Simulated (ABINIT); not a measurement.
# W (Tungsten): electron-phonon coupling, part 2 of 5

Wanted: the coupling constant λ of W (Tungsten) at ambient pressure.

ABINIT 10.8.3; DFT PBEsol, scalar-relativistic, plane waves, PseudoDojo norm-conserving pseudopotentials.

So far. Step 3 (Relaxing the cell and atoms): The volume changes by -0.9 % in this run and stands -0.9 % from the first cell. Step 4 (Ground state): The cell stands at -0.22 GPa: the relaxation ran with a smoothed and higher cutoff, and the difference is a stress of the finite basis. The relaxed cell has a = 3.155 Å (conventional setting).

### 5. Zone-centre response

At q = 0 one unit cell holds all displacements. The response is solved for single atoms along the cell's directions, and symmetry skips those that follow from others. The crystal is treated as a metal, which screens a static field, so no field response is asked.

The input, dfpt_gamma.abi:

```

# common to the responses
getwfk_filepath "gso_WFK"
kptopt 2
nqpt 1
qpt 0.0 0.0 0.0
asr 0
chneut 0

# displacements
rfphon 1
rfatpol 1 1
rfdir 1 1 1
tolvrs 1.0d-10
prtwf 0
prtpot 1

# basis, mesh and filling
ecut 31.0
ngkpt 12 12 12
nshiftk 1
shiftk 0.0 0.0 0.0
istwfk *1
occopt 7
tsmear 0.01
nband 13
nstep 100
diemac 1000000.0
prtebands 0
prtgsr 0

# cell and atoms
acell 3*1.0 Angstrom
rprim 
    -1.577495407 1.577495407 1.577495407
    1.577495407 -1.577495407 1.577495407
    1.577495407 1.577495407 -1.577495407
ntypat 1
znucl 74
natom 1
typat 1
xred 
    0.0 0.0 0.0
pp_dirpath "./pseudo"
pseudos "W.upf"
```

Started as:

```
$ OMP_NUM_THREADS=1 mpirun -n 8 abinit dfpt_gamma.abi > dfpt_gamma.log
```

Numbers of over 12 decimals in the logs are rounded to 6 here.

dfpt_gamma.abo, the main output file:

```text
[banners, grids, parts of the stress and lines that vanish by symmetry left out]
- input  file    -> dfpt_gamma.abi
- output file    -> dfpt_gamma.abo
- root for input  files -> dfpt_gammai
- root for output files -> dfpt_gammao

 Symmetries : space group Im -3 m (#229); Bravais cI (body-center cubic)
================================================================================
 Values of the parameters that define the memory need of the present run (RF).
     intxc =       0      iscf =       7    lmnmax =       8     lnmax =       8
     mgfft =      27  mpssoang =       4    mqgrid =    3001     natom =       1
  nloc_mem =       1    nspden =       1   nspinor =       1    nsppol =       1
      nsym =      48    n1xccc =    2501    ntypat =       1    occopt =       7
   xclevel =       2
-    mband =          13        mffmem =           1         mkmem =         109
-   mkqmem =         109        mk1mem =         109           mpw =         911
      nfft =       19683          nkpt =         868
- my_mband =          13
================================================================================
================================================================================

--------------------------------------------------------------------------------
------------- Echo of variables that govern the present computation ------------
--------------------------------------------------------------------------------
-
- outvars: echo of selected default values
-   iomode0 =  0 , fftalg0 =312 , wfoptalg0 =  0
-
- outvars: echo of global parameters not present in the input file
-  max_nthreads =    1
-
 -outvars: echo values of preprocessed input variables --------
            acell      1.8897261259E+00  1.8897261259E+00  1.8897261259E+00 Bohr
              amu      1.83850000E+02
              asr           0
           chneut           0
             ecut      3.10000000E+01 Hartree
-          fftalg         312
           istwfk        1    0    0    0    0    0    1    0    0    0
                         0    0    0    0    0    0    0    0    0    0
                         0    0    0    0    0    0    0    0    0    0
                         0    0    0    0    0    0    0    0    0    0
                         0    0    0    0    0    0    0    0    0    0
                       outvar_i_n : Printing only first  50 k-points.
              ixc     -116133
              kpt      0.00000000E+00  0.00000000E+00  0.00000000E+00
                       8.33333333E-02  0.00000000E+00  0.00000000E+00
                       1.66666667E-01  0.00000000E+00  0.00000000E+00
                       2.50000000E-01  0.00000000E+00  0.00000000E+00
                       [...]
                       outvar_i_n : Printing only first  50 k-points.
           kptopt           2
         kptrlatt       12    0    0      0   12    0      0    0   12
          kptrlen      6.19596341E+01
P           mkmem         109
P          mkqmem         109
P          mk1mem         109
            natom           1
            nband          13
           nbdbuf           2
            ngfft          27      27      27
             nkpt         868
             nqpt           1
            nstep         100
             nsym          48
           ntypat           1
              occ      2.000000  2.000000  2.000000  2.000000  2.000000  2.000000
                       2.000000  0.000000  0.000000  0.000000  0.000000  0.000000
                       0.000000
                       2.000000  2.000000  2.000000  2.000000  2.000000  2.000000
                       [...]
                       prtocc : prtvol=0, do not print more k-points.
           occopt           7
        optdriver           1
        prtebands           0
           prtgsr           0
           prtpot           1
            prtwf           0
           rfphon           1
            rprim     -1.5774954070E+00  1.5774954070E+00  1.5774954070E+00
                       1.5774954070E+00 -1.5774954070E+00  1.5774954070E+00
                       1.5774954070E+00  1.5774954070E+00 -1.5774954070E+00
          spgroup         229
           symrel      1  0  0   0  1  0   0  0  1      -1  0  0   0 -1  0   0  0 -1
                      -1 -1 -1   0  0  1   0  1  0       1  1  1   0  0 -1   0 -1  0
                       0  1  0   1  0  0  -1 -1 -1       0 -1  0  -1  0  0   1  1  1
                       0  0  1  -1 -1 -1   1  0  0       0  0 -1   1  1  1  -1  0  0
                       [...]
           tolvrs      1.00000000E-10
            typat      1
              wtk        0.00058    0.00116    0.00116    0.00116    0.00116    0.00116
                         0.00058    0.00116    0.00116    0.00116    0.00116    0.00116
                         0.00116    0.00116    0.00116    0.00116    0.00116    0.00116
                         0.00116    0.00116    0.00116    0.00116    0.00116    0.00116
                       [...]
                       outvars : Printing only first  50 k-points.
            znucl       74.00000

================================================================================

 chkinp: Checking input parameters for consistency.

================================================================================
== DATASET  1 ==================================================================
-   mpi_nproc: 8, omp_nthreads: 1 (-1 if OMP is not activated)

--- !DatasetInfo
iteration_state: {dtset: 1, }
dimensions: {natom: 1, nkpt: 868, mband: 13, nsppol: 1, nspinor: 1, nspden: 1, mpw: 911, }
cutoff_energies: {ecut:  31.0, pawecutdg:  -1.0, }
electrons: {nelect:   1.40000000E+01, charge:   0.00000000E+00, occopt:   7.00000000E+00, tsmear:   1.00000000E-02, }
meta: {optdriver: 1, rfphon: 1, }
...

 mkfilename: getwfk from: gso_WFK

 Real(R)+Recip(G) space primitive vectors, cartesian coordinates (Bohr,Bohr^-1):
 R(1)= -2.9810343  2.9810343  2.9810343  G(1)=  0.0000000  0.1677270  0.1677270
 R(2)=  2.9810343 -2.9810343  2.9810343  G(2)=  0.1677270  0.0000000  0.1677270
 R(3)=  2.9810343  2.9810343 -2.9810343  G(3)=  0.1677270  0.1677270  0.0000000
 Unit cell volume ucvol=  1.0596462E+02 bohr^3
 Angles (23,13,12)=  1.09471221E+02  1.09471221E+02  1.09471221E+02 degrees
 setup1 : take into account q-point for computing boxcut.

 getcut: wavevector=  0.0000  0.0000  0.0000  ngfft=  27  27  27
         ecut(hartree)=     31.000   => boxcut(ratio)=   2.01206

--- Pseudopotential description ------------------------------------------------
- pspini: atom type   1  psp file is ./pseudo/W.upf

   1.61191382E+02                                ecore*ucvol(ha*bohr**3)
--------------------------------------------------------------------------------

 ==>  initialize data related to q vector <==

 The list of irreducible perturbations for this q vector is:
    1)    idir= 1    ipert=   1

================================================================================

 The perturbation idir=   2  ipert=   1 is
 symmetric of a previously calculated perturbation.
 So, its SCF calculation is not needed.

 The perturbation idir=   3  ipert=   1 is
 symmetric of a previously calculated perturbation.
 So, its SCF calculation is not needed.

--------------------------------------------------------------------------------
 Perturbation wavevector (in red.coord.)   0.000000  0.000000  0.000000
 Perturbation : displacement of atom   1   along direction   1
 Found     6 symmetries that leave the perturbation invariant.
 symkpt : the number of k-points, thanks to the symmetries,
 is reduced to   189 .

--------------------------------------------------------------------------------

--------------------------------------------------------------------------------

 dfpt_looppert : total number of electrons, from k and k+q
  fully or partially occupied states are    1.400000E+01 and    1.400000E+01.
 Initialisation of the first-order wave-functions :
  ireadwf=   0

--- !BeginCycle
iteration_state: {dtset: 1, }
solver: {iscf: 7, nstep: 100, nline: 4, wfoptalg: 0, }
tolerances: {tolvrs: 1.00E-10, }
...

     iter   2DEtotal(Ha)        deltaE(Ha) residm    vres2
-ETOT  1  0.373300     -1.341E+03 3.538E+00 2.028E+02
 ETOT  2  3.23888031988417E-03 -3.701E-01 4.523E-02 3.305E+00
 ETOT  3  1.19674015894589E-03 -2.042E-03 2.951E-04 1.518E-01
 ETOT  4  1.10862059585770E-03 -8.812E-05 2.896E-05 8.838E-04
 ETOT  5  1.10796728307605E-03 -6.533E-07 6.043E-07 7.897E-07
 ETOT  6  1.10796674647418E-03 -5.366E-10 5.533E-08 2.905E-09
 ETOT  7  1.10796674056246E-03 -5.912E-12 1.201E-09 1.169E-11

 At SCF step    7       vres2   =  1.17E-11 < tolvrs=  1.00E-10 =>converged.
================================================================================

 ----iterations are completed or convergence reached----

 Mean square residual over all n,k,spin=   78.239E-14; max=  12.006E-10

 Thirteen components of 2nd-order total energy (hartree) are
 1,2,3: 0th-order hamiltonian combined with 1st-order wavefunctions
     kin0=   8.67049548E+02 eigvalue=   3.49404741E+01  local=  -7.13024601E+02
 4,5,6: 1st-order hamiltonian combined with 1st and 0th-order wfs
 loc psp =  -1.79258307E+03  Hartree=   3.77237226E+02     xc=  -8.14796453E+01
 note that "loc psp" includes a xc core correction that could be resolved
 7,8,9: eventually, occupation + non-local contributions
    edocc=   2.66681021E+02     enl0=   5.89688574E+02   enl1=  -8.89602117E+02
 1-9 gives the relaxation energy (to be shifted if some occ is /=2.0)
   erelax=  -1.34109259E+03
 10,11,12 Non-relaxation  contributions : frozen-wavefunctions and Ewald
 fr.local=   8.68422320E+02 fr.nonlo=   4.44802668E+02  Ewald=   0.00000000E+00
 13,14 Frozen wf xc core corrections (1) and (2)
 frxc 1  =  -1.49406197E+02  frxc 2 =   1.77274910E+02
 Resulting in :
 2DEtotal=    0.1107966741E-02 Ha. Also 2DEtotal=    0.301493109251E-01 eV
    (2DErelax=   -1.3410925941E+03 Ha. 2DEnonrelax=    1.3410937021E+03 Ha)
    (  non-var. 2DEtotal :    1.1067941309E-03 Ha)

================================================================================

 ---- first-order wavefunction calculations are completed ----

 ==> Compute Derivative Database <==

  2nd-order matrix (non-cartesian coordinates, masses not included,
   asr not included )
     j1       j2             matrix element
  dir pert dir pert     real part     imaginary part

   1    1   1    1         0.0011067943         0.0000000000
   1    1   2    1        -0.0003689314         0.0000000000
   1    1   3    1        -0.0003689314         0.0000000000
   1    1   2    3         0.0000000000         0.0000000000
   1    1   3    3         0.0000000000         0.0000000000

   2    1   1    1        -0.0003689314         0.0000000000
   2    1   2    1         0.0011067943         0.0000000000
   2    1   3    1        -0.0003689314         0.0000000000
   2    1   1    3         0.0000000000         0.0000000000
   2    1   3    3         0.0000000000         0.0000000000

   3    1   1    1        -0.0003689314         0.0000000000
   3    1   2    1        -0.0003689314         0.0000000000
   3    1   3    1         0.0011067943         0.0000000000
   3    1   1    3         0.0000000000         0.0000000000
   3    1   2    3         0.0000000000         0.0000000000

   1    3   2    1         0.0000000000         0.0000000000
   1    3   3    1         0.0000000000         0.0000000000

   2    3   1    1         0.0000000000         0.0000000000
   2    3   3    1         0.0000000000         0.0000000000

   3    3   1    1         0.0000000000         0.0000000000
   3    3   2    1         0.0000000000         0.0000000000

  Dynamical matrix, in cartesian coordinates,
   if specified in the inputs, asr has been imposed
     j1       j2             matrix element
  dir pert dir pert     real part    imaginary part

   1    1   1    1         0.0000415156         0.0000000000
   1    1   2    1        -0.0000000000         0.0000000000
   1    1   3    1        -0.0000000000         0.0000000000

   2    1   1    1        -0.0000000000         0.0000000000
   2    1   2    1         0.0000415156         0.0000000000
   2    1   3    1        -0.0000000000         0.0000000000

   3    1   1    1        -0.0000000000         0.0000000000
   3    1   2    1        -0.0000000000         0.0000000000
   3    1   3    1         0.0000415156         0.0000000000

  Phonon wavevector (reduced coordinates) :  0.00000  0.00000  0.00000
 Phonon energies in Hartree :
   1.112997E-05  1.112997E-05  1.112997E-05
 Phonon frequencies in cm-1    :
-  2.442746E+00  2.442746E+00  2.442746E+00

== END DATASET(S) ==============================================================
================================================================================

 -outvars: echo values of variables after computation
            acell      1.8897261259E+00  1.8897261259E+00  1.8897261259E+00 Bohr
           etotal      1.1079667406E-03
            fcart      0.0000000000E+00  0.0000000000E+00  0.0000000000E+00
           strten      0.0000000000E+00  0.0000000000E+00  0.0000000000E+00
================================================================================
```

It took 11 s on 8 MPI ranks of Arm Neoverse V1, shared host; 84 s of CPU time.

With one atom there are acoustic modes alone, which should vanish; they come out at 2.44 cm⁻¹ in size, the error that the sum rule removes later.

### 6. Linear response on the mesh

Linear response treats each wavevector of the 4×4×4 mesh in the unit cell; the first-order potentials are kept for the electron-phonon matrix elements.

The input, dfpt_q.abi:

```
ndtset 7

# wavevectors
qpt1 0.25 0.0 0.0
qpt2 0.5 0.0 0.0
qpt3 0.25 0.25 0.0
qpt4 0.25 0.25 0.25
qpt5 -0.25 0.25 0.25
qpt6 0.5 0.5 0.25
qpt7 0.5 0.5 0.5

# displacements
getwfk_filepath "gso_WFK"
getwfq_filepath "gso_WFK"
kptopt 3
nqpt 1
rfphon 1
rfatpol 1 1
rfdir 1 1 1
tolvrs 1.0d-10
prtwf 0
prtpot 1

# basis, mesh and filling
ecut 31.0
ngkpt 12 12 12
nshiftk 1
shiftk 0.0 0.0 0.0
istwfk *1
occopt 7
tsmear 0.01
nband 13
nstep 100
diemac 1000000.0
prtebands 0
prtgsr 0

# cell and atoms
acell 3*1.0 Angstrom
rprim 
    -1.577495407 1.577495407 1.577495407
    1.577495407 -1.577495407 1.577495407
    1.577495407 1.577495407 -1.577495407
ntypat 1
znucl 74
natom 1
typat 1
xred 
    0.0 0.0 0.0
pp_dirpath "./pseudo"
pseudos "W.upf"
```

Started as:

```
$ OMP_NUM_THREADS=1 mpirun -n 8 abinit dfpt_q.abi > dfpt_q.log
```

dfpt_q.abo, the main output file:

```text
[banners, grids, parts of the stress and lines that vanish by symmetry left out]
- input  file    -> dfpt_q.abi
- output file    -> dfpt_q.abo
- root for input  files -> dfpt_qi
[...]
DATASET    1 : space group Im -3 m (#229); Bravais cI (body-center cubic)
[...]
nfft =       19683          nkpt =        1728
[...]
DATASET    2 : space group Im -3 m (#229); Bravais cI (body-center cubic)
[...]
nfft =       19683          nkpt =        1728
[...]
DATASET    3 : space group Im -3 m (#229); Bravais cI (body-center cubic)
[...]
nfft =       19683          nkpt =        1728
[...]
DATASET    4 : space group Im -3 m (#229); Bravais cI (body-center cubic)
[...]
nfft =       19683          nkpt =        1728
[...]
DATASET    5 : space group Im -3 m (#229); Bravais cI (body-center cubic)
[...]
nfft =       19683          nkpt =        1728
[...]
DATASET    6 : space group Im -3 m (#229); Bravais cI (body-center cubic)
[...]
nfft =       19683          nkpt =        1728
[...]
DATASET    7 : space group Im -3 m (#229); Bravais cI (body-center cubic)
[...]
nfft =       19683          nkpt =        1728
[...]
== DATASET  1 ==================================================================
[...]
cutoff_energies: {ecut:  31.0, pawecutdg:  -1.0, }
[...]
Perturbation : displacement of atom   1   along direction   1
[...]
-ETOT  1   17.025707330902     -1.721E+03 3.698E+00 2.169E+05
 ETOT  2   31.813483802669      1.479E+01 1.025E+00 4.498E+05
 ETOT  3   4.054956     -2.776E+01 1.334E-01 2.157E+03
 ETOT  4   3.911162     -1.438E-01 3.841E-03 8.076E+00
 ETOT  5   3.910647     -5.150E-04 1.041E-04 3.274E-02
[...]
At SCF step   11       vres2   =  1.04E-12 < tolvrs=  1.00E-10 =>converged.
[...]
Perturbation : displacement of atom   1   along direction   2
[...]
-ETOT  1   2.261618     -1.355E+03 3.475E+00 1.859E+02
[...]
At SCF step    9       vres2   =  7.54E-12 < tolvrs=  1.00E-10 =>converged.
[...]
Phonon wavevector (reduced coordinates) :  0.25000  0.00000  0.00000
 Phonon energies in Hartree :
[...]
Phonon frequencies in cm-1    :
-  1.002990E+02  1.009880E+02  1.630658E+02
[...]
== DATASET  2 ==================================================================
[...]
cutoff_energies: {ecut:  31.0, pawecutdg:  -1.0, }
[...]
- 74.00000  14.00000  180301                  znucl, zion, pspdat
[...]
Perturbation : displacement of atom   1   along direction   1
[...]
-ETOT  1   7.146940     -1.541E+03 4.154E+00 2.246E+03
[...]
ETOT  7   6.128226     -6.132E-07 1.064E-08 5.799E-08
 ETOT  8   6.128226     -2.524E-11 5.240E-10 7.781E-11
 At SCF step    8       vres2   =  7.78E-11 < tolvrs=  1.00E-10 =>converged.
[...]
Phonon wavevector (reduced coordinates) :  0.50000  0.50000  0.50000
 Phonon energies in Hartree :
[...]
Phonon frequencies in cm-1    :
-  1.817659E+02  1.817659E+02  1.817659E+02
[...]
fcart7     0.0000000000E+00  0.0000000000E+00  0.0000000000E+00
       
================================================================================
```

Elapsed: 13 min, on 8 MPI ranks.

Read from the output:

```yaml
lowest_mode_on_the_q_mesh_acoustic_ones_at_the_zone_centre_apart: 100.3 cm⁻¹
```

Frequencies (cm⁻¹) before the sum rule at the irreducible wavevectors but Γ, which is solved apart; negative means imaginary. Frequencies by wavevector:

```tsv
q (fractions)	star	mode 1	mode 2	mode 3
0.25 0 0	12	100.3	101	163.1
0.5 0 0	6	130.3	150.5	223.5
0.25 0.25 0	24	150.5	168.6	198.4
0.25 0.25 0.25	2	178.3	178.3	178.3
-0.25 0.25 0.25	6	129.5	129.5	199.4
0.5 0.5 0.25	12	155.6	186.5	205.1
0.5 0.5 0.5	1	181.8	181.8	181.8
```

[end of part 2 of 5]

[Host names and launcher messages were left out of these logs when they were recorded.]

[Logs are printed without paths, hosts, clocks, repeated set-up lines and the standing remarks that a program may print on its own settings, such as how far it seeks lower states.]

[Hosts, paths, dates, database ids (printed as entryN), source tags and the programs' standing remarks are cut or masked in the printed files.]
